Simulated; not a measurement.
## NbSeS (P-3m1) as a conductor: channels at the Fermi level

Aim: how many channels does NbSeS (P-3m1) offer at the Fermi level along one axis?

Program: an electronic-structure code. Level of theory: plane-wave DFT, PBE, PAW files; ballistic transport by layer matching (Landauer), zero bias. Results are calculated unless marked as measured.

## (1) The structure

The structure is trigonal, space group P-3m1 (No. 164). Conventional cell: a = 3.436 Å, b = 3.436 Å, c = 12.949 Å, α = 90.00°, β = 90.00°, γ = 120.00°. Nb has 3 S at 2.49 Å and 3 Se at 2.63 Å nearest. Nearest to Se lie 3 Nb at 2.63 Å. Nearest to S lie 3 Nb at 2.49 Å. Farther neighbours and most contacts between anions are not listed.

## (2) Ground state

A single point of the primitive cell comes first: the pressure and the density of states show where the cell and the Fermi level stand.

Contents of input.yaml:

```yaml
crystal:
  lattice:
    - [3.4361570108, 0.0, 0.0]
    - [-1.7180785054, 2.9757992628, 0.0]
    - [0.0, 0.0, 12.94862171]
  atoms:
    - { symbol: Nb, position: [0.0, 0.0, 0.26190747] }
    - { symbol: Nb, position: [0.0, 0.0, 0.73809253] }
    - { symbol: Se, position: [0.3333333333, 0.6666666667, 0.87092198] }
    - { symbol: Se, position: [0.6666666667, 0.3333333333, 0.12907802] }
    - { symbol: S, position: [0.6666666667, 0.3333333333, 0.37843155] }
    - { symbol: S, position: [0.3333333333, 0.6666666667, 0.62156845] }
hamiltonian:
  xc: pbe
scf:
  occupations: { method: methfessel_paxton, width: 0.05 }
kpoints:
  mp_grid: { grid: [14, 14, 4] }
output:
  dos: { projected: false, e_range: [-8, 6], de: 0.05 }
  forces: true
  stress: true
```

Command:

```console
$ dft run input.yaml --threads 2 --pin off --max-ram 4096MiB --backend cpu --events-out ev --progress --plain --runs-dir out
```

Numbers of over 12 decimals in the logs are rounded to 6 here.

What it wrote:

```text
Engine: dft, aarch64-unknown-linux-gnu
Pseudopotentials: kind: paw
Pseudopotential: Nb, paw, valence charge 13, recommended cutoff 420 eV (normal), Nb.paw
Pseudopotential: Se, paw, valence charge 16, recommended cutoff 420 eV (normal), Se.paw
Pseudopotential: S, paw, valence charge 6, recommended cutoff 420 eV (normal), S.paw
Functional definition: PBE
  parameter kappa = 0.804
  parameter beta = 0.066725
  exchange = pbe_x(kappa = kappa, mu = beta*pi^2/3)
  correlation = pbe_c(beta = beta)
Crystal: 6 atoms, lattice volume = 132.404 Å³
Basis set: ecut = 420 eV, 2575 PW (Γ), exchange–correlation on 48×48×180 points (8 copies of the dense FFT grid, shifted against one another)
Bands: 42, of which v1, the nominal top of the filled ones, is band 35 counted from 1 (34 counted from 0)
Symmetry: 12 space group operations
Space group: P-3m1 (ITA 164), of the structure as read, at distance tolerance 5.1e-5 Å
k-points: 88 of 784
Non-local potential: Nb, projectors of the file, l = 0: 3, l = 1: 2, l = 2: 2, l = 3: 1
Non-local potential: Se, projectors of the file, l = 0: 2, l = 1: 2, l = 2: 3, l = 3: 1
Non-local potential: S, projectors of the file, l = 0: 2, l = 1: 2, l = 2: 2
PAW form: soft (Blöchl's): semilocal exchange-correlation on the pseudo side does not see the compensation charge
PAW one-centre angular grid: Nb, 590 points (default); XC on 64 Gauss nodes
PAW one-centre angular grid: Se, 590 points (default); XC on 64 Gauss nodes
PAW one-centre angular grid: S, 110 points (default); XC on 64 Gauss nodes
Initial density: superposition of atomic densities (neutral atoms: chi_scale 0, normalization atom), corrected by the library's trained network
Initial wavefunctions: pseudopotential atomic-orbital guess
Functional: x = pbe(κ = 0.804, μ = 0.219515), c = pbe(β = 0.066725)
SCF iter   1: F=—  HF=-21852.636503 eV  |F-HF|=—  |Δ(HF+E_count)|=         —  Δρ=6.33e-3  dr2=4.97e-1  ethr=1.77e-3  ⟨swp⟩=6.0  Hψ=14473  notcnv=0  defer=12
preconditioner: auto → LDOS  [metal: Δε(μ)=0.011 eV  Ē_g=7.464 eV  σ=0.050 eV  W_gap=0.18  n_scr=40 (ndim 8)  ℏωp=18.8 eV  f_vac=0.053  D(μ)=5.81/eV (n_scr^D=52)  β→1.0]
SCF iter   2: F=—  HF=-21852.619455 eV  |F-HF|=—  |Δ(HF+E_count)|=   1.70e-2  S|Δr|=    0.00e0  Δρ=4.16e-3  dr2=8.20e-2  ethr=7.10e-4  ⟨swp⟩=2.0  Hψ=5166  notcnv=0  defer=152
SCF iter   3: F=—  HF=-21852.607825 eV  |F-HF|=—  |Δ(HF+E_count)|=   1.16e-2  S|Δr|=    0.00e0  Δρ=1.21e-3  dr2=9.30e-3  ethr=1.17e-4  ⟨swp⟩=2.2  Hψ=5187  notcnv=0  defer=152
SCF iter   4: F=—  HF=-21852.607222 eV  |F-HF|=—  |Δ(HF+E_count)|=   6.03e-4  S|Δr|=    0.00e0  Δρ=3.68e-4  dr2=5.27e-4  ethr=1.33e-5  ⟨swp⟩=2.0  Hψ=4324  notcnv=0  defer=152
SCF iter   5: F=—  HF=-21852.607235 eV  |F-HF|=—  |Δ(HF+E_count)|=   1.32e-5  S|Δr|=    0.00e0  Δρ=1.31e-4  dr2=1.95e-5  ethr=7.53e-7  ⟨swp⟩=2.0  Hψ=4774  notcnv=0  defer=152
SCF iter   6: F=—  HF=-21852.607278 eV  |F-HF|=—  |Δ(HF+E_count)|=   4.26e-5  S|Δr|=    0.00e0  Δρ=4.35e-5  dr2=1.59e-6  ethr=2.79e-8  ⟨swp⟩=2.0  Hψ=5673  notcnv=0  defer=152
SCF iter   7: F=-21852.607280 eV  HF=-21852.607280 eV  |F-HF|=4.65e-8  |Δ(HF+E_count)|=   1.65e-6  S|Δr|=    0.00e0  Δρ=9.78e-6  dr2=9.27e-8  ethr=1.43e-10  ⟨swp⟩=8.1  Hψ=16925  notcnv=0
SCF 1 converged in 7 iterations: F = -21852.607280 eV  dr2 = 9.27e-8
  greatest PAW one-centre occupation: 1.000 electrons in one spin orbital (limit 2), on the Se atom at site 3 (counted from 0), in its partial waves of l = 2
SCF converged after 7 iterations
Stability not checked: this state was not tested for a lower state beside it, because cold or Methfessel-Paxton smearing, or corrected tetrahedra, fill the levels in a way that the test cannot read (fill_not_monotonic; see scf.lower_state_search)
Free energy (F): -21852.607280 eV
Harris-Foulkes:  -21852.607280 eV  (|F-HF|=4.65e-8)
Internal energy: -21852.607363 eV  (E = F + TS)
E sigma→0 (E₀):  -21852.607300 eV
Entropy (-TS):   0.000083 eV (0.014 meV/atom)
Fermi energy:    9.087919 eV
--- Per-component energies (eV) ---
  E_band       = -1064.223506
  E_kinetic    = 1235.503370
  E_local      = -9367.942372  (includes V_loc(G=0)·N_el)
  E_nonlocal   = -897.217749
  E_hartree    = 4273.598747
  E_xc         = -753.085364
  E_vxc        = -796.281026  (∫ρ·V_xc dr)
  E_paw        = -11168.954484  (= ΣΔE_a)
  E_vpaw       = 214.522174  (= ΣTr[D̂ρ^β])
  E_aug_tail   = -0.001155  (compensation charges beyond the density's cutoff)
  E_ewald      = -5174.508357
  E_smearing   = 0.000083  (= −TS)
  E_closure    = 0.000000  (closes the sum)
  Σ components = -21852.607280   (vs F -21852.607280, Δ=0.00e0)
--- Forces (eV/Å), atoms counted from 1 ---
  atom   1  Nb     0.00000000     0.00000000     0.16023056
  atom   2  Nb    -0.00000000    -0.00000000    -0.16023056
  atom   3  Se     0.00000000    -0.00000000    -0.04445433
  atom   4  Se     0.00000000     0.00000000     0.04445433
  atom   5  S      0.00000000     0.00000000    -0.16790295
  atom   6  S      0.00000000    -0.00000000     0.16790295
  max |Σ_I F_I| component: 5.55e-17 eV/Å
--- Stress (GPa, compression-positive) ---
       -1.582511       0.000000      -0.000000
        0.000000      -1.582511       0.000000
       -0.000000       0.000000      -0.171157
  P = ⅓ Tr σ = -1.1121 GPa (-11.121 kbar)
--- Band table (eV; the first three rows and the last of 88) ---
  k-point 0: bands = [... 31 lower, 8.1116, 8.1116, 8.7404, 9.6025, 10.4136, 11.8626, 11.8626, 11.9963, ... 3 higher]
  k-point 1: bands = [... 31 lower, 8.1113, 8.1113, 8.3938, 9.8121, 10.3740, 11.8747, 11.8747, 11.9668, ... 3 higher]
  k-point 2: bands = [... 31 lower, 8.0944, 8.1110, 8.1110, 9.9906, 10.3108, 11.8975, 11.8975, 11.9309, ... 3 higher]
  k-point 87: bands = [... 31 lower, 6.5901, 7.4505, 7.4719, 9.5066, 9.5109, 11.0229, 11.0328, 12.3223, ... 3 higher]
```

Elapsed: 14 s, on 2 threads of Arm Neoverse V2, shared host; peak memory 0.62 GiB; 28 s of CPU time.

Numbers from this step:

| Quantity | Value |
| --- | --- |
| free energy | -21852.6073 eV |
| Fermi energy | 9.088 eV |
| pressure | -1.112 GPa |

The density of states has structure finer than the step of the table below, so its rows give means over 0.25 eV, whole bins alone (the curve runs from -8 to 2.55 eV). Peaks (eV: height): -4.550: 9.52, -3.450: 12.6, -2.750: 9.13, -2.650: 11.6, -2.300: 8.84, -1.250: 9.12, -0.100: 10.7.

Cut short of the highest computed levels, where the bands run out. Table of density of states by energy, zero at the Fermi level; means over each step:

energy (eV), density of states (states/eV a cell) and a bar:
```
    -5.50        0.0 
    -5.25        0.2 #
    -5.00        2.2 #######
    -4.75        4.6 ###############
    -4.50        6.6 #####################
    -4.25        6.1 ####################
    -4.00        3.8 ############
    -3.75        3.6 ############
    -3.50        9.2 ##############################
    -3.25        5.2 #################
    -3.00        3.0 ##########
    -2.75        8.1 ##########################
    -2.50        7.6 #########################
    -2.25        5.3 #################
    -2.00        2.2 #######
    -1.75        4.5 ###############
    -1.50        7.1 #######################
    -1.25        8.2 ###########################
    -1.00        5.3 #################
    -0.75        1.8 ######
    -0.50        1.2 ####
    -0.25        4.3 ##############
     0.00        6.6 ######################
     0.25        3.1 ##########
     0.50        1.2 ####
     0.75        0.5 ##
     1.00        0.3 #
     1.25        0.1 
     1.50        0.0 
     1.75        0.0 
     2.00        1.1 ###
     2.25        5.1 #################
```

The pressure of -1.1 GPa shows that this functional would shrink the cell, by an amount that the stiffness sets; the lattice is kept as given.

## (3) Current along the normal of (001)

The cell is set up so that its first two vectors span the (001) plane. A perfect crystal passes every channel, so the count of right-moving states at the Fermi level is the result. The mesh across the current, 24×24, is finer than the density's, because channels open and close sharply across the zone. Energies from -0.27 to 0.27 eV in steps of 0.036 eV cover the slope of the Fermi function at 300 K, so the program can form a conductance.

System of this step: NbSeS. It takes space group P-3m1 (No. 164, trigonal). The conventional cell has a = 3.436 Å, b = 3.436 Å, c = 12.949 Å, α = 90.00°, β = 90.00°, γ = 120.00°. Nearest to Se lie 3 Nb at 2.63 Å. Nb has 3 S at 2.49 Å and 3 Se at 2.63 Å nearest. S has 3 Nb at 2.49 Å nearest. built on the (0 0 1) plane. Farther neighbours and most contacts between anions are not listed.

Contents of input.yaml:

```yaml
crystal:
  lattice:
    - [3.4361570108, 0.0, 0.0]
    - [-1.7180785054, 2.9757992628, 0.0]
    - [0.0, 0.0, 12.94862171]
  atoms:
    - { symbol: Se, position: [0.6666666667, 0.3333333333, 0.12907802] }
    - { symbol: Nb, position: [0.0, 0.0, 0.26190747] }
    - { symbol: S, position: [0.6666666667, 0.3333333333, 0.37843155] }
    - { symbol: S, position: [0.3333333333, 0.6666666667, 0.62156845] }
    - { symbol: Nb, position: [0.0, 0.0, 0.73809253] }
    - { symbol: Se, position: [0.3333333333, 0.6666666667, 0.87092198] }
hamiltonian:
  xc: pbe
scf:
  occupations: { method: methfessel_paxton, width: 0.05 }
kpoints:
  mp_grid: { grid: [13, 13, 3] }
output:
  transmission:
    leads: [[0, 0]]
    kmesh: [24, 24]
    e_range: [-0.27, 0.27]
    de: 0.036
```

What it wrote:

```text
[...]
Crystal: 6 atoms, lattice volume = 132.404 Å³
Basis set: ecut = 420 eV, 2575 PW (Γ)
Bands: 42, of which v1, the nominal top of the filled ones, is band 35 counted from 1 (34 counted from 0)
Symmetry: 12 space group operations
[...]
k-points: 56 of 507
[...]
SCF iter   1: F=—  HF=-21852.635287 eV  |F-HF|=—  |Δ(HF+E_count)|=         —  Δρ=6.33e-3  dr2=4.96e-1  ethr=1.77e-3  ⟨swp⟩=6.0  Hψ=9207  notcnv=0  defer=4
[...]
SCF iter   9: F=-21852.606435 eV  HF=-21852.606435 eV  |F-HF|=6.97e-8  |Δ(HF+E_count)|=   1.03e-7  S|Δr|=    0.00e0  Δρ=9.02e-6  dr2=6.40e-8  ethr=1.43e-10  ⟨swp⟩=8.3  Hψ=8265  notcnv=0
SCF 1 converged in 9 iterations: F = -21852.606435 eV  dr2 = 6.40e-8
[...]
transmission: 126 of 1098 steps passed
transmission: 234 of 1098 steps passed
[...]
transmission: 1098 of 1098 steps passed
SCF converged after 9 iterations
[...]
Free energy (F): -21852.606435 eV
[...]
Internal energy: -21852.604497 eV  (E = F + TS)
E sigma→0 (E₀):  -21852.605950 eV
Entropy (-TS):   -0.001937 eV (-0.323 meV/atom)
Fermi energy:    9.061158 eV
[...]
--- Band table (eV; the first three rows and the last of 56) ---
  k-point 0: bands = [... 31 lower, 8.1122, 8.1122, 8.7409, 9.6032, 10.4144, 11.8637, 11.8637, 11.9973, ... 3 higher]
  k-point 1: bands = [... 31 lower, 8.1118, 8.1118, 8.2073, 9.9010, 10.3483, 11.8844, 11.8844, 11.9522, ... 3 higher]
  k-point 2: bands = [... 31 lower, 8.0225, 8.0554, 8.8101, 9.5762, 10.2172, 11.7922, 11.8699, 11.9590, ... 3 higher]
  k-point 55: bands = [... 31 lower, 6.6760, 7.4273, 7.5062, 9.4884, 9.4939, 11.0349, 11.0565, 12.3318, ... 3 higher]
--- Transmission ---
  basis      : 85 plane waves across, 18 finite elements along
  points     : 61, standing for a mesh of 24 x 24
  filling    : by the input's occupations and mesh, since the crystals that have channels conduct as metals do. If one of these is a semiconductor, that mesh has misplaced its level
  energies   : 16 from -0.270000 to 0.270000 eV about the Fermi level, 0.036000 eV apart; the leads are filled to 0.000000 eV, and channels, transmission and decay are at 0.018000 eV
  crystal 0  : Se2Nb2S2, at the sites [0, 0], period 12.9486 Å: whole cells are its period
    offset         : up to 0.0000 Å between an atom of the period and one for which it stands
    filled         : 14.0 meV under the level at which it is neutral
    channels       : 1.041667e-1 a spin
    conductance    : 7.9798e13 S/m² at 300 K; may be off by some 0.0 % by where its bands' edges are placed, 19.0 % from the k-mesh, 3.4 % from the distance to neutral
    slowest decay  : 0.0372 /Å at (0.3750, 0.1250)
```

The job ended after 3.4 min (2 threads; peak memory 0.53 GiB).

Numbers from this step:

```yaml
free_energy: -21852.6064 eV
energy_at_zero_smearing: -21852.6060 eV
fermi_energy: 9.061 eV
cell_area: 10.23 Å²
ballistic_conductance_of_the_lead: 7.98e13 S/m²
estimated_errors_of_the_lead_s_conductance: 0, 19, 3.4 % (band edges, k-mesh, distance from neutral)
lead_conductance_per_cell: 0.1053 G₀
```

Per spin. Open channels, zone mean, lead against energy, zero at the Fermi level:

```csv
energy (eV),"open channels, zone mean, lead"
-0.270,0.146
-0.234,0.120
-0.198,0.172
-0.162,0.141
-0.126,0.125
-0.090,0.156
-0.054,0.135
-0.018,0.120
0.018,0.104
0.054,0.0625
0.090,0.0729
0.126,0.0833
0.162,0.0729
0.198,0.0938
0.234,0.0521
0.270,0.0208
```

Open channels over k1 and k2. At -0.0180 eV from the Fermi level (the log's summary may quote the solved energy on the other side of it).

Values, 12 rows by 16 columns, each cell a mean:
```
0.00 0.00 0.50 0.50 0.00 0.33 0.50 0.17 0.00 0.33 0.00 0.00 0.00 0.00 0.00 0.33
1.00 0.33 0.00 0.00 0.00 0.00 0.00 0.00 0.00 0.33 0.83 0.17 0.00 0.00 0.00 0.00
0.17 0.17 0.00 0.00 0.00 0.00 0.00 0.00 0.00 0.00 0.17 0.17 0.00 0.00 0.00 0.00
0.50 0.17 0.00 0.00 0.00 0.00 0.00 0.00 0.00 0.00 0.00 0.00 0.17 0.50 0.00 0.00
0.67 0.33 0.00 0.00 0.00 0.00 0.00 0.00 0.00 0.00 0.00 0.00 0.00 0.33 0.67 0.33
0.33 0.00 0.00 0.00 0.00 0.00 0.00 0.00 0.00 0.00 0.00 0.00 0.00 0.00 0.00 0.00
0.17 0.17 0.33 0.00 0.00 0.00 0.00 0.00 0.00 0.00 0.00 0.00 0.00 0.00 0.00 0.33
0.67 0.00 0.67 0.67 0.00 0.00 0.00 0.00 0.00 0.00 0.00 0.00 0.00 0.00 0.00 0.67
0.00 0.00 0.00 0.00 0.00 0.00 0.00 0.00 0.00 0.00 0.00 0.00 0.00 0.00 0.00 0.00
0.33 0.00 0.00 0.00 0.00 0.67 0.33 0.00 0.00 0.00 0.00 0.00 0.00 0.00 0.00 0.67
0.33 0.00 0.00 0.00 0.00 0.00 0.50 0.17 0.00 0.00 0.00 0.00 0.00 0.00 0.00 0.33
0.50 0.17 0.50 0.17 0.00 0.33 0.50 0.17 0.33 0.33 1.00 0.33 0.17 0.83 0.67 0.00
```
Columns: k1 (b1) from -0.5 to 0.458; rows upwards: k2 (b2) from -0.5 to 0.458.

K parallel (0, 0); listed up to 1.392 Å⁻¹. Table of Im kz of the slowest decaying states by energy, zero at the Fermi level:

```csv
energy (eV),decay 1 (Å⁻¹),decay 2 (Å⁻¹),decay 3 (Å⁻¹),decay 4 (Å⁻¹)
-0.270,0.0391,0.756,0.901,1.22
-0.234,0.0502,0.759,0.901,1.22
-0.198,0.0587,0.762,0.900,1.22
-0.162,0.0654,0.765,0.900,1.22
-0.126,0.0709,0.767,0.899,1.21
-0.090,0.0755,0.769,0.898,1.21
-0.054,0.0793,0.772,0.896,1.21
-0.018,0.0824,0.774,0.895,1.20
0.018,0.0848,0.776,0.893,1.20
0.054,0.0867,0.778,0.891,1.20
0.090,0.0879,0.780,0.889,1.19
0.126,0.0886,0.781,0.887,1.19
0.162,0.0887,0.783,0.884,1.19
0.198,0.0882,0.785,0.882,1.18
0.234,0.0870,0.786,0.879,1.18
0.270,0.0851,0.788,0.876,1.18
```

The program's largest error estimate for it is 19 %, from the k-mesh.

By hand: G/A = G0 N/A = 7.748×10⁻⁵ S × 0.1053 / 10.23×10⁻²⁰ m² = 0.0798×10¹⁵ S/m², with N the thermal mean of the channels per spin.

(Part 1 of 2 ends here.)

[Logs are printed without paths, hosts, clocks, repeated set-up lines and the standing remarks that a program may print on its own settings, such as how far it seeks lower states.]

[Hosts, paths, dates, database ids (printed as entryN), source tags and the programs' standing remarks are cut or masked in the printed files.]
